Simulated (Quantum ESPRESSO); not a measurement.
# The valence band of RbClO3 as photoemission sees it, part 6 of 14

Wanted: projected DOS of RbClO3, weighted into photoemission and X-ray emission spectra, at several levels of theory.

Quantum ESPRESSO 7.5; DFT, PBEsol, plane waves, ultrasoft GBRV pseudopotentials, scalar-relativistic (the session's first sound run).

So far. Step 5 (The base run: bands): On this path the gap is direct, 5.37 eV, with the valence top at T and the conduction bottom at T. Step 6 (With spin–orbit coupling: self-consistent run): The run ends at a pressure of 2.12 GPa, with forces up to 1.1 eV/Å.

## (7) With spin–orbit coupling: levels for the DOS

Level of this step: DFT, PBEsol, plane waves, norm-conserving PseudoDojo pseudopotentials, with spin-orbit coupling (Quantum ESPRESSO).

The levels for the density of states are solved on the fixed potential, without another SCF cycle.

nscf.in reads:

```
&control
  calculation = 'nscf'
  prefix = 'pes'
  outdir = './tmp'
  pseudo_dir = './pp'
  verbosity = 'high'
/
&system
  ibrav = 0
  nat = 5
  ntyp = 3
  ecutwfc = 84.0
  ecutrho = 336.0
  occupations = 'smearing'
  nbnd = 62
  smearing = 'fd'
  degauss = 0.00147
  noncolin = .true.
  lspinorb = .true.
/
&electrons
  conv_thr = 3e-08
  mixing_beta = 0.5
  electron_maxstep = 120
  diago_full_acc = .true.
/
ATOMIC_SPECIES
Rb 85.4678 Rb.upf
Cl 35.4500 Cl.upf
O 15.9990 O.upf
CELL_PARAMETERS angstrom
 3.046000000 1.758608920 2.724333333
 -3.046000000 1.758608920 2.724333333
 0.000000000 -3.517217840 2.724333333
ATOMIC_POSITIONS crystal
Rb 0.000000000 0.000000000 0.000000000
Cl 0.466800000 0.466800000 0.466800000
O 0.138900000 0.527700000 0.527700000
O 0.527700000 0.527700000 0.138900000
O 0.527700000 0.138900000 0.527700000
K_POINTS automatic
10 10 10 0 0 0
```

Launch:

```
OMP_NUM_THREADS=1 mpirun -n 4 pw.x -nk 4 -in nscf.in > nscf.out
```

Log:

```text
[banner, memory and clock lines left out]
Program PWSCF v.7.5 starts

          URL

     Atomic positions and unit cell read from directory:
     ./tmp/pes.save/

     Message from routine setup:
     using ibrav=0 with symmetry is DISCOURAGED, use correct ibrav instead

     G-vector sticks info

     bravais-lattice index     =            0
     lattice parameter (alat)  =       8.4072  a.u.
     unit-cell volume          =     590.8909 (a.u.)^3
     number of atoms/cell      =            5
     number of atomic types    =            3
     number of electrons       =        34.00
     number of Kohn-Sham states=           62
     kinetic-energy cutoff     =      84.0000  Ry
     charge density cutoff     =     336.0000  Ry
     Exchange-correlation= PBESOL
                           (   1   4  10   8   0   0   0)
     Non magnetic calculation with spin-orbit

     celldm(1)=   8.407224  celldm(2)=   0.000000  celldm(3)=   0.000000
     celldm(4)=   0.000000  celldm(5)=   0.000000  celldm(6)=   0.000000

     crystal axes: (cart. coord. in units of alat)
               a(1) = (   0.684662   0.395290   0.612360 )
               a(2) = (  -0.684662   0.395290   0.612360 )
               a(3) = (   0.000000  -0.790579   0.612360 )

     reciprocal axes: (cart. coord. in units 2 pi/alat)
               b(1) = (  0.730288  0.421632  0.544343 )
               b(2) = ( -0.730288  0.421632  0.544343 )
               b(3) = (  0.000000 -0.843263  0.544343 )

     PseudoPot. # 1 for Rb read from file:
     ./pp/Rb.upf
     Pseudo is Norm-conserving + core correction, Zval =  9.0
     Generated using ONCVPSP code by D. R. Hamann
     Using radial grid of 2280 points, 10 beta functions with:
                l(1) =   0
                l(2) =   0
                l(3) =   1
                l(4) =   1
                l(5) =   1
                l(6) =   1
                l(7) =   2
                l(8) =   2
                l(9) =   2
               l(10) =   2

     PseudoPot. # 2 for Cl read from file:
     ./pp/Cl.upf
     Pseudo is Norm-conserving + core correction, Zval =  7.0
     Generated using ONCVPSP code by D. R. Hamann
     Using radial grid of 1028 points, 10 beta functions with:
                l(1) =   0
                l(2) =   0
                l(3) =   1
                l(4) =   1
                l(5) =   1
                l(6) =   1
[...]
PseudoPot. # 3 for O  read from file:
     ./pp/O.upf
     Pseudo is Norm-conserving + core correction, Zval =  6.0
     Generated using ONCVPSP code by D. R. Hamann
     Using radial grid of  936 points,  8 beta functions with:
                l(1) =   0
                l(2) =   0
                l(3) =   1
                l(4) =   1
                l(5) =   1
                l(6) =   1
                l(7) =   2
                l(8) =   2

     atomic species   valence    mass     pseudopotential
     Rb                9.00    85.46780     Rb( 1.00)
     Cl                7.00    35.45000     Cl( 1.00)
     O                 6.00    15.99900     O ( 1.00)

      6 Sym. Ops. (no inversion) found

                                    s                        frac. trans.

      isym =  1     identity

 cryst.   s( 1) = (     1          0          0      )
                  (     0          1          0      )
                  (     0          0          1      )

 cart.    s( 1) = (  1.0000000 -0.0000000  0.0000000 )
                  ( -0.0000000  1.0000000 -0.0000000 )
                  ( -0.0000000 -0.0000000  1.0000000 )

      isym =  2     120 deg rotation - cryst. axis [0,0,1]

 cryst.   s( 2) = (     0          1          0      )
                  (     0          0          1      )
                  (     1          0          0      )

 cart.    s( 2) = ( -0.5000000 -0.8660254  0.0000000 )
                  (  0.8660254 -0.5000000 -0.0000000 )
                  (  0.0000000  0.0000000  1.0000000 )

      isym =  3     120 deg rotation - cryst. axis [0,0,-1]

 cryst.   s( 3) = (     0          0          1      )
                  (     1          0          0      )
                  (     0          1          0      )

 cart.    s( 3) = ( -0.5000000  0.8660254  0.0000000 )
                  ( -0.8660254 -0.5000000 -0.0000000 )
                  (  0.0000000  0.0000000  1.0000000 )

      isym =  4     inv. 180 deg rotation - cart. axis [1,0,0]

 cryst.   s( 4) = (     0          1          0      )
                  (     1          0          0      )
                  (     0          0          1      )

 cart.    s( 4) = ( -1.0000000 -0.0000000  0.0000000 )
                  (  0.0000000  1.0000000 -0.0000000 )
                  (  0.0000000 -0.0000000  1.0000000 )

      isym =  5     inv. 180 deg rotation - cryst. axis [0,1,0]

 cryst.   s( 5) = (     1          0          0      )
                  (     0          0          1      )
                  (     0          1          0      )

 cart.    s( 5) = (  0.5000000  0.8660254  0.0000000 )
                  (  0.8660254 -0.5000000 -0.0000000 )
                  ( -0.0000000  0.0000000  1.0000000 )

      isym =  6     inv. 180 deg rotation - cryst. axis [1,1,0]

 cryst.   s( 6) = (     0          0          1      )
                  (     0          1          0      )
                  (     1          0          0      )

 cart.    s( 6) = (  0.5000000 -0.8660254  0.0000000 )
                  ( -0.8660254 -0.5000000 -0.0000000 )
                  (  0.0000000  0.0000000  1.0000000 )

   Cartesian axes

     site n.     atom                  positions (alat units)
         1        Rb     tau(   1) = (   0.0000000   0.0000000   0.0000000  )
         2        Cl     tau(   2) = (  -0.0000000  -0.0000000   0.8575483  )
         3        O      tau(   3) = (  -0.2661965  -0.1536886   0.7313410  )
         4        O      tau(   4) = (  -0.0000000   0.3073773   0.7313410  )
         5        O      tau(   5) = (   0.2661965  -0.1536886   0.7313410  )

   Crystallographic axes

     site n.     atom                  positions (cryst. coord.)
         1        Rb     tau(   1) = (  0.0000000  0.0000000  0.0000000  )
         2        Cl     tau(   2) = (  0.4668000  0.4668000  0.4668000  )
         3        O      tau(   3) = (  0.1389000  0.5277000  0.5277000  )
         4        O      tau(   4) = (  0.5277000  0.5277000  0.1389000  )
         5        O      tau(   5) = (  0.5277000  0.1389000  0.5277000  )

     number of k points=   116  Fermi-Dirac smearing, width (Ry)=  0.0015
                       cart. coord. in units 2pi/alat
        k(    1) = (   0.0000000   0.0000000   0.0000000), wk =   0.0010000
        k(    2) = (   0.0000000  -0.0843263   0.0544343), wk =   0.0060000
[...]
k =-0.0730-0.0422 0.1089 (  7673 PWs)   bands (ev):

[...]
16.1921  16.1984  18.3132  18.3213  18.4216  18.4218

     occupation numbers
[...]
0.0000   0.0000   0.0000   0.0000   0.0000   0.0000

          k =-0.0730-0.1265 0.1633 (  7676 PWs)   bands (ev):

[...]
16.4059  16.4534  18.3116  18.3263  18.5360  18.5430

     occupation numbers
[...]
0.0000   0.0000   0.0000   0.0000   0.0000   0.0000

          k =-0.0730-0.2108 0.2177 (  7678 PWs)   bands (ev):

[...]
occupation numbers
[...]
k =-0.0730-0.2951 0.2722 (  7684 PWs)   bands (ev):

[...]
occupation numbers
[...]
k =-0.0730 0.4638-0.2177 (  7684 PWs)   bands (ev):

[...]
occupation numbers
[...]
k =-0.0730 0.3795-0.1633 (  7688 PWs)   bands (ev):

[...]
occupation numbers
[...]
k =-0.0730 0.2951-0.1089 (  7688 PWs)   bands (ev):

[...]
occupation numbers
[...]
k =-0.0730 0.2108-0.0544 (  7681 PWs)   bands (ev):

[...]
occupation numbers
[...]
k =-0.0730 0.1265 0.0000 (  7671 PWs)   bands (ev):

[...]
occupation numbers
[...]
k =-0.1461-0.0843 0.2177 (  7665 PWs)   bands (ev):

[...]
occupation numbers
[...]
k =-0.1461-0.1687 0.2722 (  7675 PWs)   bands (ev):

[...]
k =-0.1461-0.2530 0.3266 (  7684 PWs)   bands (ev):

[...]
k =-0.1461 0.5060-0.1633 (  7685 PWs)   bands (ev):

[...]
k =-0.1461 0.4216-0.1089 (  7686 PWs)   bands (ev):

[...]
k =-0.1461 0.3373-0.0544 (  7682 PWs)   bands (ev):

[...]
k =-0.1461 0.2530 0.0000 (  7685 PWs)   bands (ev):

[...]
k =-0.2191-0.1265 0.3266 (  7694 PWs)   bands (ev):

[...]
k =-0.2191-0.2108 0.3810 (  7690 PWs)   bands (ev):

[...]
k =-0.2191 0.5481-0.1089 (  7677 PWs)   bands (ev):

[...]
k =-0.2191 0.4638-0.0544 (  7675 PWs)   bands (ev):

[...]
k =-0.2191 0.3795-0.0000 (  7681 PWs)   bands (ev):

[...]
k =-0.2921-0.1687 0.4355 (  7695 PWs)   bands (ev):

[...]
k =-0.2921 0.5903-0.0544 (  7692 PWs)   bands (ev):

[...]
k =-0.2921 0.5060-0.0000 (  7694 PWs)   bands (ev):

[...]
k = 0.3651 0.2108-0.5443 (  7690 PWs)   bands (ev):

[...]
k = 0.0000-0.0000 0.1633 (  7680 PWs)   bands (ev):

[...]
k = 0.0000-0.0843 0.2177 (  7690 PWs)   bands (ev):

[...]
k = 0.0000-0.1687 0.2722 (  7677 PWs)   bands (ev):

[...]
k = 0.0000-0.2530 0.3266 (  7684 PWs)   bands (ev):

[...]
k =-0.0000 0.5060-0.1633 (  7699 PWs)   bands (ev):

[...]
k =-0.0000 0.4216-0.1089 (  7688 PWs)   bands (ev):

[...]
k =-0.0000 0.3373-0.0544 (  7690 PWs)   bands (ev):

[...]
k =-0.0000 0.2530 0.0000 (  7680 PWs)   bands (ev):

[...]
k = 0.0000 0.1687 0.0544 (  7681 PWs)   bands (ev):

[...]
k =-0.0730-0.0422 0.2722 (  7683 PWs)   bands (ev):

[...]
k =-0.0730-0.1265 0.3266 (  7680 PWs)   bands (ev):

[...]
k =-0.0730-0.2108 0.3810 (  7684 PWs)   bands (ev):

[...]
k =-0.0730 0.5481-0.1089 (  7689 PWs)   bands (ev):

[...]
k =-0.0730 0.4638-0.0544 (  7690 PWs)   bands (ev):

[...]
k =-0.0730 0.3795-0.0000 (  7693 PWs)   bands (ev):

[...]
k =-0.0730 0.2951 0.0544 (  7674 PWs)   bands (ev):

[...]
k =-0.0730 0.2108 0.1089 (  7683 PWs)   bands (ev):

[...]
k =-0.1461-0.0843 0.3810 (  7685 PWs)   bands (ev):

[...]
k =-0.1461-0.1687 0.4355 (  7689 PWs)   bands (ev):

[...]
k =-0.1461 0.5903-0.0544 (  7694 PWs)   bands (ev):

[...]
k =-0.1461 0.5060-0.0000 (  7692 PWs)   bands (ev):

[...]
k =-0.1461 0.4216 0.0544 (  7679 PWs)   bands (ev):

[...]
k =-0.1461 0.3373 0.1089 (  7679 PWs)   bands (ev):

[...]
k =-0.1461 0.2530 0.1633 (  7682 PWs)   bands (ev):

[...]
k =-0.2191-0.1265 0.4899 (  7689 PWs)   bands (ev):

[...]
k =-0.2191 0.6324 0.0000 (  7688 PWs)   bands (ev):

[...]
k =-0.2191 0.5481 0.0544 (  7688 PWs)   bands (ev):

[...]
k =-0.2191 0.4638 0.1089 (  7667 PWs)   bands (ev):

[...]
k =-0.2191 0.3795 0.1633 (  7686 PWs)   bands (ev):

[...]
k =-0.2191 0.2951 0.2177 (  7691 PWs)   bands (ev):

[...]
k = 0.4382 0.2530-0.4899 (  7710 PWs)   bands (ev):

[...]
k = 0.4382 0.1687-0.4355 (  7700 PWs)   bands (ev):

[...]
k = 0.4382 0.0843-0.3810 (  7680 PWs)   bands (ev):

[...]
k = 0.4382-0.0000-0.3266 (  7680 PWs)   bands (ev):

[...]
occupation numbers
[...]
k = 0.4382-0.0843-0.2722 (  7678 PWs)   bands (ev):

[...]
occupation numbers
[...]
k = 0.3651 0.2108-0.3810 (  7686 PWs)   bands (ev):

[...]
occupation numbers
[...]
k = 0.3651 0.1265-0.3266 (  7672 PWs)   bands (ev):

[...]
occupation numbers
[...]
0.0000   0.0000   0.0000   0.0000   0.0000   0.0000

          k = 0.3651 0.0422-0.2722 (  7682 PWs)   bands (ev):

[...]
17.3073  17.3758  17.7734  17.7793  18.2134  18.2488

     occupation numbers
[...]
0.0000   0.0000   0.0000   0.0000   0.0000   0.0000

          k = 0.2921 0.1687-0.2722 (  7670 PWs)   bands (ev):

[...]
16.8652  16.9405  18.4486  18.4501  18.4806  18.4873

     occupation numbers
[...]
0.0000   0.0000   0.0000   0.0000   0.0000   0.0000

          k = 0.2921 0.0843-0.2177 (  7683 PWs)   bands (ev):

[...]
16.9438  17.0180  18.1449  18.1610  18.5208  18.5593

     occupation numbers
[...]
0.0000   0.0000   0.0000   0.0000   0.0000   0.0000

          k = 0.2191 0.1265-0.1633 (  7681 PWs)   bands (ev):

[...]
-4.0281  -3.9329  -3.5742  -3.5654  -3.4995  -3.4735   0.2616   0.2680
     0.3531   0.3548   1.3461   1.3480   1.5938   1.5953   2.4897   2.4923
     2.6903   2.7046   9.5270   9.5526   9.8272   9.8280  10.2023  10.2110
    11.0784  11.0828  11.5293  11.5317  11.7287  11.7302  12.9162  12.9274
    13.4479  13.4496  13.5138  13.5341  15.2574  15.2953  16.3605  16.3650
    16.5434  16.6025  18.2719  18.2729  18.5339  18.5347

     occupation numbers
     1.0000   1.0000   1.0000   1.0000   1.0000   1.0000   1.0000   1.0000
     1.0000   1.0000   1.0000   1.0000   1.0000   1.0000   1.0000   1.0000
     1.0000   1.0000   1.0000   1.0000   1.0000   1.0000   1.0000   1.0000
     1.0000   1.0000   1.0000   1.0
```

It took 4.9 min on 4 MPI ranks of AMD EPYC 9R14 (Zen 4), shared host; 20 min of CPU time.

This step gave:

```
Fermi energy : 3.983 eV
```

(Continued in part 7 of 14.)

[Logs are printed without paths, hosts, clocks, repeated set-up lines and the standing remarks that a program may print on its own settings, such as how far it seeks lower states.]

[Hosts, paths, dates, database ids (printed as entryN), source tags and the programs' standing remarks are cut or masked in the printed files.]

[Maps of the electrostatic potential energy from the unnamed code leave out the sawtooth potential of an applied field or a dipole correction, so their vacuum need not be flat; work functions include it.]

[Peak lists hold at most the 14 tallest peaks of each spectrum; further lines can be left out.]
